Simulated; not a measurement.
# Charge state −1 of Sb_Zn-S_F in KZnF3 (Pm-3m)

Aim: the structure, spin and electronic states of Sb_Zn-S_F in KZnF3 (Pm-3m) with charge −1. The model is a cell of 40 host atoms with 1 Zn and 1 F taken out and 1 Sb and 1 S put in.

Main program and level: unnamed code; plane-wave PAW DFT, PBEsol; relaxation and single points of a defect supercell at fixed charge in a uniform background.

## (1) Starting point

The cell holds 40 atoms: 8 K, 7 Zn, 1 S, 23 F and 1 Sb. Its edges and angles: a = 8.104 Å, b = 8.104 Å, c = 8.104 Å, α = 90.0°, β = 90.0°, γ = 90.0°. It derives from KZnF3 (space group Pm-3m). Nearest the centre at fractional (0.875, 0.250, 0.250): S3 at 1.01 Å, Sb22 at 1.01 Å, F24 at 2.27 Å, F30 at 2.27 Å, F25 at 2.27 Å, F34 at 2.27 Å, Zn2 at 3.04 Å, K1 at 3.04 Å. The cell carries charge −1.

Screening for the image-charge correction: ε∞ = 2.43, ε0 = 9.94, computed on the host (DFPT, PBEsol).

The cell's shortest repeat is 8.1 Å.

The total moment is held at 1 μB.

## (2) Geometry, PBEsol

Each atom starts 0.05 Å or so off its site in a random direction: a symmetric start keeps its symmetry, and would miss off-centre moves and Jahn–Teller distortions. Forces are taken at one point at (¼, ¼, ¼). The cell holds 1 electron more than the neutral one, with a uniform background that keeps it neutral on the whole. The electron count is odd, so at least one spin is unpaired; this run locks the moment at 1 μB.

The input, qm1_M1.relax/input.yaml:

```yaml
crystal:
  lattice:
    - [8.10382899, 0.0, 0.0]
    - [0.0, 8.10382899, 0.0]
    - [0.0, 0.0, 8.10382899]
  atoms:
    - { symbol: K, position: [0.0, 0.0, 0.0] }
    - { symbol: Zn, position: [0.25, 0.25, 0.25] }
    - { symbol: S, position: [0.0, 0.25, 0.25] }
    - { symbol: F, position: [0.25, 0.0, 0.25] }
    - { symbol: F, position: [0.25, 0.25, 0.0] }
    - { symbol: K, position: [0.0, 0.0, 0.5] }
    - { symbol: Zn, position: [0.25, 0.25, 0.75] }
    - { symbol: F, position: [0.0, 0.25, 0.75] }
    - { symbol: F, position: [0.25, 0.0, 0.75] }
    - { symbol: F, position: [0.25, 0.25, 0.5] }
    - { symbol: K, position: [0.0, 0.5, 0.0] }
    - { symbol: Zn, position: [0.25, 0.75, 0.25] }
    - { symbol: F, position: [0.0, 0.75, 0.25] }
    - { symbol: F, position: [0.25, 0.5, 0.25] }
    - { symbol: F, position: [0.25, 0.75, 0.0] }
    - { symbol: K, position: [0.0, 0.5, 0.5] }
    - { symbol: Zn, position: [0.25, 0.75, 0.75] }
    - { symbol: F, position: [0.0, 0.75, 0.75] }
    - { symbol: F, position: [0.25, 0.5, 0.75] }
    - { symbol: F, position: [0.25, 0.75, 0.5] }
    - { symbol: K, position: [0.5, 0.0, 0.0] }
    - { symbol: Sb, position: [0.75, 0.25, 0.25] }
    - { symbol: F, position: [0.5, 0.25, 0.25] }
    - { symbol: F, position: [0.75, 0.0, 0.25] }
    - { symbol: F, position: [0.75, 0.25, 0.0] }
    - { symbol: K, position: [0.5, 0.0, 0.5] }
    - { symbol: Zn, position: [0.75, 0.25, 0.75] }
    - { symbol: F, position: [0.5, 0.25, 0.75] }
    - { symbol: F, position: [0.75, 0.0, 0.75] }
    - { symbol: F, position: [0.75, 0.25, 0.5] }
    - { symbol: K, position: [0.5, 0.5, 0.0] }
    - { symbol: Zn, position: [0.75, 0.75, 0.25] }
    - { symbol: F, position: [0.5, 0.75, 0.25] }
    - { symbol: F, position: [0.75, 0.5, 0.25] }
    - { symbol: F, position: [0.75, 0.75, 0.0] }
    - { symbol: K, position: [0.5, 0.5, 0.5] }
    - { symbol: Zn, position: [0.75, 0.75, 0.75] }
    - { symbol: F, position: [0.5, 0.75, 0.75] }
    - { symbol: F, position: [0.75, 0.5, 0.75] }
    - { symbol: F, position: [0.75, 0.75, 0.5] }
  host:
    repeats: [2, 2, 2]
    atoms:
      - { symbol: K, position: [0.0, 0.0, 0.0] }
      - { symbol: Zn, position: [0.5, 0.5, 0.5] }
      - { symbol: F, position: [0.0, 0.5, 0.5] }
      - { symbol: F, position: [0.5, 0.0, 0.5] }
      - { symbol: F, position: [0.5, 0.5, 0.0] }
total_charge: -1
basis:
  ecutwfc: 420
  xc_grid: 2
hamiltonian:
  xc: pbesol
kpoints:
  mp_grid: { grid: [1, 1, 1], shift: [0.25, 0.25, 0.25] }
magnetization:
  spin_polarized: true
  initial_magnetization: 1
  spin_locking: { lock_magnetization: hard }
scf:
  occupations: { method: fixed }
  max_iter: 80
output:
  forces: true
  charged_corrections:
    epsilon: 2.43
    static_epsilon: 9.94
    defect_position: [0.875, 0.25, 0.25]
relax:
  f_tol: 0.02
  max_steps: 80
  random_displacement: { amplitude: 0.05, seed: 2011 }
checkpoint:
  write: "../qm1_M1.relax.run"
  compress: false
  write_wavefunctions: true
  write_every: 100000
```

The run is started by

```
dft run input.yaml --threads 2 --pin off --max-ram 3768MiB --backend cpu --events-out ev --progress --plain --runs-dir out
```

Numbers of over 12 decimals in the logs are rounded to 6 here.

Log:

```text
[... repeated set-up lines and file paths are left out, and long positions are rounded to six places ...]
Engine: dft, aarch64-unknown-linux-gnu
Pseudopotentials: kind: paw
Pseudopotential: K, paw, valence charge 9, recommended cutoff 420 eV (normal), K.paw
Pseudopotential: Zn, paw, valence charge 12, recommended cutoff 420 eV (normal), Zn.paw
Pseudopotential: S, paw, valence charge 6, recommended cutoff 420 eV (normal), S.paw
Pseudopotential: F, paw, valence charge 7, recommended cutoff 420 eV (normal), F.paw
Pseudopotential: Sb, paw, valence charge 15, recommended cutoff 420 eV (normal), Sb.paw
Functional definition: PBEsol
  exchange = pbesol_x
  correlation = pbesol_c
Crystal: 40 atoms, lattice volume = 532.195 Å³
Basis set: ecut = 420 eV, 10395 PW (Γ), exchange–correlation on 120×120×120 points (8 copies of the dense FFT grid, shifted against one another)
Bands: 210, of which v1, the nominal top of the filled ones, is band 170 counted from 1 (169 counted from 0)
Symmetry: 1 space group operations
k-points: 1
Non-local potential: K, projectors of the file, l = 0: 3, l = 1: 2, l = 2: 2
Non-local potential: Zn, projectors of the file, l = 0: 2, l = 1: 2, l = 2: 3, l = 3: 1
Non-local potential: S, projectors of the file, l = 0: 2, l = 1: 2, l = 2: 2
Non-local potential: F, projectors of the file, l = 0: 2, l = 1: 2, l = 2: 1
Non-local potential: Sb, projectors of the file, l = 0: 2, l = 1: 2, l = 2: 2, l = 3: 2
PAW form: soft (Blöchl's): semilocal exchange-correlation on the pseudo side does not see the compensation charge
PAW frozen core: K, regenerated for the run's functional, and the local potential with it (the file was generated under x = pbe(κ = 0.804, μ = 0.219515), c = pbe(β = 0.066725))
PAW frozen core: Zn, regenerated for the run's functional, and the local potential with it (the file was generated under x = pbe(κ = 0.804, μ = 0.219515), c = pbe(β = 0.066725))
PAW frozen core: S, regenerated for the run's functional, and the local potential with it (the file was generated under x = pbe(κ = 0.804, μ = 0.219515), c = pbe(β = 0.066725))
PAW frozen core: F, regenerated for the run's functional, and the local potential with it (the file was generated under x = pbe(κ = 0.804, μ = 0.219515), c = pbe(β = 0.066725))
PAW frozen core: Sb, regenerated for the run's functional, and the local potential with it (the file was generated under x = pbe(κ = 0.804, μ = 0.219515), c = pbe(β = 0.066725))
PAW one-centre angular grid: K, 110 points (default); XC on 64 Gauss nodes
PAW one-centre angular grid: Zn, 590 points (default); XC on 64 Gauss nodes
PAW one-centre angular grid: S, 110 points (default); XC on 64 Gauss nodes
PAW one-centre angular grid: F, 110 points (default); XC on 64 Gauss nodes
PAW one-centre angular grid: Sb, 590 points (default); XC on 64 Gauss nodes
Initial density: superposition of atomic densities (chi_scale 0.1, normalization cell, long waves kept (reshape's long-wave potential 0.26 eV rms))
Starting moments: Σ|m| = 1 μB on 40 of 40 sites
Initial wavefunctions: pseudopotential atomic-orbital guess
Functional: x = pbesol(κ = 0.804, μ = 0.123457), c = pbesol(β = 0.046)
SCF iter   1: F=—  HF=-60870.863156 eV  |F-HF|=—  |Δ(HF+E_count)|=         —  Δρ=9.88e-2 (↑9.88e-2 ↓9.88e-2)  dr2=1.81e2  dr2_m=2.97e-2  M=1.000 μB ∫|m|=1.004 μB  β_m=0.30  ethr=3.10e-3  ⟨swp⟩=7.0  Hψ=1552  notcnv=0  defer=74
preconditioner: auto → Resta (q_TF=auto, 2.531 Å⁻¹)  ε∞=4.5  [insulator: Δε(μ)=0.441 eV  Ē_g=15.277 eV  n_scr=146 (ndim 8)  ℏωp=28.5 eV  f_vac=0.006  ε∞_Penn≈4.5]
spin=Collinear: Resta preconditioning applied to the charge; magnetization (m = ρ↑ − ρ↓) channel mixes plain (no charge-response kernel on spin).
SCF iter   2: F=—  HF=-60828.267910 eV  |F-HF|=—  |Δ(HF+E_count)|=    4.26e1  Δρ=3.62e-2 (↑3.48e-2 ↓3.62e-2)  dr2=3.11e1  dr2_m=1.26e-2  M=1.000 μB ∫|m|=1.012 μB  β_m=0.38  ethr=3.10e-3  ⟨swp⟩=5.0  Hψ=812  notcnv=0  defer=76
SCF iter   3: F=—  HF=-60818.902729 eV  |F-HF|=—  |Δ(HF+E_count)|=    9.37e0  Δρ=1.49e-2 (↑1.38e-2 ↓1.49e-2)  dr2=6.09e0  dr2_m=5.10e-3  M=1.000 μB ∫|m|=1.026 μB  β_m=0.61  ethr=3.10e-3  ⟨swp⟩=3.0  Hψ=738  notcnv=0  defer=76
SCF iter   4: F=—  HF=-60816.135432 eV  |F-HF|=—  |Δ(HF+E_count)|=    2.77e0  Δρ=4.49e-3 (↑4.49e-3 ↓4.48e-3)  dr2=3.61e-1  dr2_m=3.88e-4  M=1.000 μB ∫|m|=1.049 μB  β_m=0.76  ethr=1.80e-3  ⟨swp⟩=3.5  Hψ=768  notcnv=0  defer=76
SCF iter   5: F=—  HF=-60816.167969 eV  |F-HF|=—  |Δ(HF+E_count)|=   3.25e-2  Δρ=3.63e-3 (↑3.60e-3 ↓3.63e-3)  dr2=1.90e-1  dr2_m=8.29e-5  M=1.000 μB ∫|m|=1.055 μB  β_m=0.65  ethr=1.06e-4  ⟨swp⟩=3.0  Hψ=775  notcnv=0  defer=77
SCF iter   6: F=—  HF=-60816.100919 eV  |F-HF|=—  |Δ(HF+E_count)|=   6.71e-2  Δρ=6.48e-4 (↑6.38e-4 ↓6.48e-4)  dr2=1.37e-2  dr2_m=1.60e-5  M=1.000 μB ∫|m|=1.057 μB  β_m=0.69  ethr=5.60e-5  ⟨swp⟩=3.0  Hψ=669  notcnv=0  defer=77
SCF iter   7: F=—  HF=-60816.099042 eV  |F-HF|=—  |Δ(HF+E_count)|=   1.88e-3  Δρ=3.69e-4 (↑3.68e-4 ↓3.69e-4)  dr2=1.82e-3  dr2_m=3.01e-6  M=1.000 μB ∫|m|=1.058 μB  β_m=0.65  ethr=4.04e-6  ⟨swp⟩=3.0  Hψ=628  notcnv=0  defer=77
SCF iter   8: F=—  HF=-60816.100017 eV  |F-HF|=—  |Δ(HF+E_count)|=   9.74e-4  Δρ=1.29e-4 (↑1.29e-4 ↓1.27e-4)  dr2=1.83e-4  dr2_m=8.29e-7  M=1.000 μB ∫|m|=1.058 μB  β_m=0.74  ethr=5.38e-7  ⟨swp⟩=2.0  Hψ=750  notcnv=0  defer=77
SCF iter   9: F=—  HF=-60816.100297 eV  |F-HF|=—  |Δ(HF+E_count)|=   2.81e-4  Δρ=6.46e-5 (↑6.46e-5 ↓6.40e-5)  dr2=4.76e-5  dr2_m=3.65e-8  M=1.000 μB ∫|m|=1.058 μB  β_m=0.81  ethr=5.39e-8  ⟨swp⟩=2.0  Hψ=714  notcnv=0  defer=77
SCF iter  10: F=—  HF=-60816.100315 eV  |F-HF|=—  |Δ(HF+E_count)|=   1.76e-5  Δρ=3.40e-5 (↑3.39e-5 ↓3.40e-5)  dr2=1.33e-5  dr2_m=6.28e-9  M=1.000 μB ∫|m|=1.058 μB  β_m=0.65  ethr=1.40e-8  ⟨swp⟩=2.0  Hψ=661  notcnv=0  defer=77
SCF iter  11: F=-60816.100307 eV  HF=-60816.100307 eV  |F-HF|=3.23e-7  |Δ(HF+E_count)|=   8.14e-6  Δρ=7.01e-6 (↑6.85e-6 ↓7.01e-6)  dr2=7.55e-7  dr2_m=1.91e-9  M=1.000 μB ∫|m|=1.058 μB  ethr=2.95e-9  ⟨swp⟩=4.0  Hψ=1271  notcnv=0
SCF 1 converged in 11 iterations: F = -60816.100307 eV  dr2 = 7.55e-7
  greatest PAW one-centre occupation: 1.000 electrons in one spin orbital (limit 2), on the Sb atom at site 21 (counted from 0), in its partial waves of l = 2
relax step   1: F+E_penalty+E_count = -60816.10030692 eV  Δ(F+E_penalty+E_count) = +0.000e0 eV  max|allowed force component| = 5.882e0 eV/Å  Δτ_max = 0.0000 Å  (11 SCF iters, dr2 threshold 1.00e-5 eV, accepted)
[... the SCF cycles and remarks between the steps are left out from here to the last step ...]
[...]
SCF 14 converged in 3 iterations: F = -60820.518737 eV  dr2 = 3.75e-8
relax step  14: F+E_penalty+E_count = -60820.51873713 eV  Δ(F+E_penalty+E_count) = -6.591e-8 eV  max|allowed force component| = 1.636e-2 eV/Å  Δτ_max = 0.0000 Å  (3 SCF iters, accepted)
NSCF: frozen V_eff on 1 k-points
the band table was solved once a step of the walk had ended and its energy, with any forces and stress, was formed, with the checks that follow a solve (1834 applications of the Hamiltonian). They found nothing against the state; [...]
SCF converged after 3 iterations
Magnetization: 1.0000 μB (170.0000 up, 169.0000 down)
Absolute magnetization: 1.0533 μB (∫|ρ↑−ρ↓|, with the PAW one-centre terms)
Spin contamination: 0.0020 ħ² per cell (⟨S²⟩ above its minimum at these occupations)
Per-site moments (μB) at R_I (Å): [(0.00949856, 1.094203), (0.00606694, 0.763420), (0.030862, 0.884365), [... 37 left out ...]
Free energy (F): -60820.518737 eV
Harris-Foulkes:  -60820.518737 eV  (|F-HF|=6.85e-9)
Internal energy: -60820.518737 eV  (E = F + TS)
E sigma→0 (E₀):  -60820.518737 eV
Fermi energy:    8.239220 (↑ 8.239220, ↓ 5.651866) eV
--- Per-component energies (eV) ---
  E_band       = -1235.175693
  E_kinetic    = 8047.371823
  E_local      = -31490.681842  (includes V_loc(G=0)·N_el)
  E_nonlocal   = 6578.102789
  E_hartree    = 12479.029618
  E_xc         = -4070.833430
  E_vxc        = -4209.862232  (∫ρ·V_xc dr)
  E_paw        = -28227.713396  (= ΣΔE_a)
  E_vpaw       = -5118.211687  (= ΣTr[D̂ρ^β])
  E_aug_tail   = 0.044124  (compensation charges beyond the density's cutoff)
  E_ewald      = -24143.652975
  E_core_change = 7.814553  (= ΣΔE_core)
  E_smearing   = -0.000000  (= −TS)
  E_closure    = -0.000000  (closes the sum)
  E_deformation_potential = -14.264329  (in the stress; not in F)
  Σ components = -60820.518737   (vs F -60820.518737, Δ=0.00e0)
--- Forces (eV/Å), atoms counted from 1 ---
  atom   1  K     -0.00215922     0.00173326     0.00599760
  atom   2  Zn    -0.00763461     0.00009589    -0.00705047
  atom   3  S      0.00837690    -0.00922688     0.01106205
  atom   4  F     -0.00018091    -0.00252285     0.00086223
  atom   5  F     -0.00152401    -0.00107685    -0.00784290
  atom   6  K     -0.00175735     0.00359722     0.00012580
  atom   7  Zn    -0.00032384     0.00086061    -0.00237158
  atom   8  F     -0.00368486     0.00247080    -0.00396246
  atom   9  F      0.00285142    -0.00347388     0.00058413
  atom  10  F     -0.00510388    -0.00094127     0.00745365
  atom  11  K      0.00191553    -0.00314947     0.00246402
  atom  12  Zn     0.00512456    -0.00607097     0.00030945
  atom  13  F     -0.00313337     0.00008146    -0.00036780
  atom  14  F      0.01075534     0.01612261     0.00441095
  atom  15  F      0.00174749     0.00305052    -0.00370951
  atom  16  K      0.00320233     0.00029441     0.00077746
  atom  17  Zn     0.00008181    -0.00170211     0.00016244
  atom  18  F     -0.00405027    -0.00018558     0.00217048
  atom  19  F      0.00093722     0.00078230    -0.00006638
  atom  20  F      0.00076667     0.00183406     0.00056577
  atom  21  K     -0.00871721    -0.00521880    -0.00408685
  atom  22  Sb     0.00993489    -0.01244488    -0.00307120
  atom  23  F     -0.00811760    -0.00203305    -0.00114736
  atom  24  F      0.00363749     0.00653343    -0.01016206
  atom  25  F      0.00917043     0.01239202     0.00259430
  atom  26  K      0.00234889     0.00200150    -0.00048855
  atom  27  Zn     0.00136179    -0.00358412     0.00337148
  atom  28  F      0.00261137     0.00064713    -0.00287196
  atom  29  F      0.00145183    -0.00627609    -0.00547617
  atom  30  F     -0.00519158    -0.00473007     0.01635813
  atom  31  K     -0.00607568     0.00242154     0.00371852
  atom  32  Zn    -0.00045311     0.00010188    -0.00081996
  atom  33  F     -0.00170982     0.00163763    -0.00104607
  atom  34  F     -0.00829116     0.00860282    -0.00127359
  atom  35  F     -0.00082088     0.00013503    -0.00643550
  atom  36  K     -0.00097167    -0.00202593    -0.00375056
  atom  37  Zn     0.00019584    -0.00106381     0.00062451
  atom  38  F     -0.00058264    -0.00001913     0.00059328
  atom  39  F      0.00113050    -0.00163721    -0.00329066
  atom  40  F      0.00289480     0.00193958     0.00508346
  max |Σ_I F_I| component: 4.72e-5 eV/Å
--- Charged-cell corrections in eV (Makov–Payne, q = -1.000 e, ε = 9.940) ---
  F (periodic)     = -60820.518737  (uncorrected; the corrections below are reported, never added to it)
  E_corr1          = +0.253600  (monopole, q²α_M/2εL)
  F Makov-Payne    = -60820.265137  (F + E_corr1; no measured alignment; for a localised charge, not one spread in a band: unchecked)
  no potential alignment in this run, which stands beside a crystal: run the host's input off dft write-host-input, and read the two finished runs by dft place-levels (neither reads a slab, a wire or a sheet, whose cell leaves a vacuum)
--- Band table (eV) ---
  k-point 0 ↑: bands = ["-22.2765", "-22.2572", "-22.0689", "-22.0289", [... 202 left out ...] "15.6285", "15.7111", "15.8147", "15.8473"]
  k-point 0 ↓: bands = ["-22.2652", "-22.2460", "-22.0682", "-22.0268", [... 202 left out ...] "15.6604", "15.7401", "15.8410", "15.8666"]
--- Relaxed structure (14 steps of the walk, 14 accepted, 0 SCFs on fresh bases) ---
  F+E_penalty+E_count = -60820.51873713 eV   max|allowed force component| = 1.636e-2 eV/Å
  atoms:
    - { symbol: K, position: [0.013090, -0.019294, -0.005683] }
    - { symbol: Zn, position: [0.249755, 0.235816, 0.253768] }
    - { symbol: S, position: [-0.002432, 0.306717, 0.216827] }
    - { symbol: F, position: [0.218644, -0.018158, 0.249052] }
    - { symbol: F, position: [0.311510, 0.240480, 0.000704] }
    - { symbol: K, position: [0.010633, 0.009917, 0.514528] }
    - { symbol: Zn, position: [0.253969, 0.250008, 0.762044] }
    - { symbol: F, position: [0.004761, 0.241501, 0.788387] }
    - { symbol: F, position: [0.255905, -0.004269, 0.751369] }
    - { symbol: F, position: [0.218638, 0.257392, 0.523838] }
    - { symbol: K, position: [-0.005088, 0.535032, -0.041440] }
    - { symbol: Zn, position: [0.252475, 0.742293, 0.252411] }
    - { symbol: F, position: [0.003482, 0.709378, 0.243584] }
    - { symbol: F, position: [0.298029, 0.506075, 0.256928] }
    - { symbol: F, position: [0.245533, 0.749331, -0.005574] }
    - { symbol: K, position: [0.006865, 0.510770, 0.507756] }
    - { symbol: Zn, position: [0.251595, 0.749033, 0.744780] }
    - { symbol: F, position: [0.003188, 0.765965, 0.739027] }
    - { symbol: F, position: [0.246754, 0.503005, 0.757139] }
    - { symbol: F, position: [0.256072, 0.747075, 0.502308] }
    - { symbol: K, position: [0.484168, -0.024831, -0.020026] }
    - { symbol: Sb, position: [0.729579, 0.209615, 0.188647] }
    - { symbol: F, position: [0.464377, 0.208230, 0.326787] }
    - { symbol: F, position: [0.809385, -0.030761, 0.282316] }
    - { symbol: F, position: [0.728866, 0.358649, -0.037899] }
    - { symbol: K, position: [0.509731, -0.015555, 0.520934] }
    - { symbol: Zn, position: [0.753673, 0.253922, 0.746875] }
    - { symbol: F, position: [0.501528, 0.247115, 0.732425] }
    - { symbol: F, position: [0.745469, -0.000348, 0.773394] }
    - { symbol: F, position: [0.767046, 0.221633, 0.515087] }
    - { symbol: K, position: [0.479993, 0.524182, -0.000168] }
    - { symbol: Zn, position: [0.749960, 0.738330, 0.251036] }
    - { symbol: F, position: [0.500124, 0.796797, 0.241625] }
    - { symbol: F, position: [0.683288, 0.514770, 0.253220] }
    - { symbol: F, position: [0.752165, 0.748595, -0.005576] }
    - { symbol: K, position: [0.501827, 0.482163, 0.505609] }
    - { symbol: Zn, position: [0.750284, 0.752612, 0.745890] }
    - { symbol: F, position: [0.499534, 0.742017, 0.752078] }
    - { symbol: F, position: [0.765552, 0.511555, 0.706130] }
    - { symbol: F, position: [0.744417, 0.758425, 0.503016] }
```

Run time: 4.9 min. Hardware: 2 threads of Arm Neoverse V1, shared host; peak memory 1.5 GiB; 9.6 min of CPU time.

(Continued in part 2 of 3.)

[Logs are printed without paths, hosts, clocks, repeated set-up lines and the standing remarks that a program may print on its own settings, such as how far it seeks lower states.]

[Hosts, paths, dates, database ids (printed as entryN), source tags and the programs' standing remarks are cut or masked in the printed files.]

[A defect's name tells the site on which it was built; relaxed atoms can leave that site.]

[For some hosts the program warned that the k-mesh of the response run may be too coarse for force constants and the static dielectric constant; such warnings are not shown here.]
